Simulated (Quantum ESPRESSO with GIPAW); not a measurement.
# K2MgF4: which site gives which 19F line?

The values are calculated: DFT, PBEsol, plane-wave PAW (pslibrary 1.0.0 recipes), scalar-relativistic, GIPAW shieldings (Quantum ESPRESSO with GIPAW, a patched development version). Reference lines, from the same functional and files: 19F: δ = (90.6 − σ) / 1.258, zero at CFCl3, fitted to 14 measured values, from BaF2, BaLiF3, CdF2, InF3, K3YF6, KF, LiF, MgF2 and NaF and others, with a scatter of 7.1 ppm r.m.s. (CaF2 and ScF3 fall off this line, as semilocal functionals put their cations' empty d or f shells too low, and are left out), on σ without the shape term. Kinds of site that fitted badly were split off after the misses were seen, so the scatter is that of the points kept. Spans are on the shift scale.

```
CELL_PARAMETERS angstrom
-1.97678 1.97678 6.56015
1.97678 -1.97678 6.56015
1.97678 1.97678 -6.56015
ATOMIC_POSITIONS crystal
K 0.35228 0.35228 0.00000
K 0.64772 0.64772 0.00000
Mg 0.00000 0.00000 0.00000
F 0.15302 0.15302 0.00000
F 0.84698 0.84698 0.00000
F 0.00000 0.50000 0.50000
F 0.50000 0.00000 0.50000
```

The cell is a computed entry of the Materials Project; it need not be the form that is stable at ambient conditions. The coordinates shown are those after relaxation (atoms relaxed).

The F sites:

| site | atom no. | atoms in cell | site symmetry | surroundings | bonds (Å) |
| --- | --- | --- | --- | --- | --- |
| F(1) | 4 | 2 | 4mm | bound to MgK5 | 2.01 to 2.80 |
| F(2) | 6 | 2 | mmm | bound to Mg2K4 | 1.98 to 2.77 |

The lines to be assigned:

| line | δ_iso (ppm) | relative area | span (ppm) | skew |
| --- | --- | --- | --- | --- |
| A | -169.4 | 1 | 12.9 | 1.00 |
| B | -181.8 | 1 | 1.0 | -0.41 |

Simulated spectrum: 19F MAS at 62.5 kHz, 14.1 T (565.1 MHz), lines broadened by 2 ppm; rigid lattice, with dipolar and J couplings left out. Lines over 1.5 % of the strongest (ppm: area): -169.4: 1.00, -181.8: 1.00.

Assign each line to a crystallographic site.

The calculated assignment is A is F(1) (bound to MgK5); B is F(2) (bound to Mg2K4). F(1) lies on an axis of order three or more, which demands an axial or isotropic tensor.

Wall times in the study that this comes from, which may hold more runs than are used here (PBEsol, K2MgF4, 7 atoms), all on 4 MPI ranks of Arm Neoverse V2, shared host:

| program | run | k-mesh | cutoff | runs | wall time |
| --- | --- | --- | --- | --- | --- |
| Quantum ESPRESSO's pw.x | SCF | 5×5×5 | 65 Ry | 2 | 43 to 53 s each |
| Quantum ESPRESSO's pw.x | relaxation of atoms | 4×4×4 | 55 Ry | 1 | 76 s |
| Quantum ESPRESSO's gipaw.x | NMR shieldings | 5×5×5 | 65 Ry | 1 | 14 min |
| Quantum ESPRESSO's pw.x | SCF (altered settings) | 3×3×3 | 65 Ry | 1 | 28 s |
| Quantum ESPRESSO's gipaw.x | NMR shieldings (altered settings) | 3×3×3 | 65 Ry | 1 | 4.7 min |

Each time is that of one step. Some steps read the files of earlier runs, which need not all be listed here.

[Banner, clock, file and message-heading lines were taken out of the pw.x and gipaw.x logs.]

[Logs are printed without paths, hosts, clocks, repeated set-up lines and the standing remarks that a program may print on its own settings, such as how far it seeks lower states.]

[Hosts, paths, dates, database ids (printed as entryN), source tags and the programs' standing remarks are cut or masked in the printed files.]

[This study's Quantum ESPRESSO runs used a patched development version (8.0dev).]
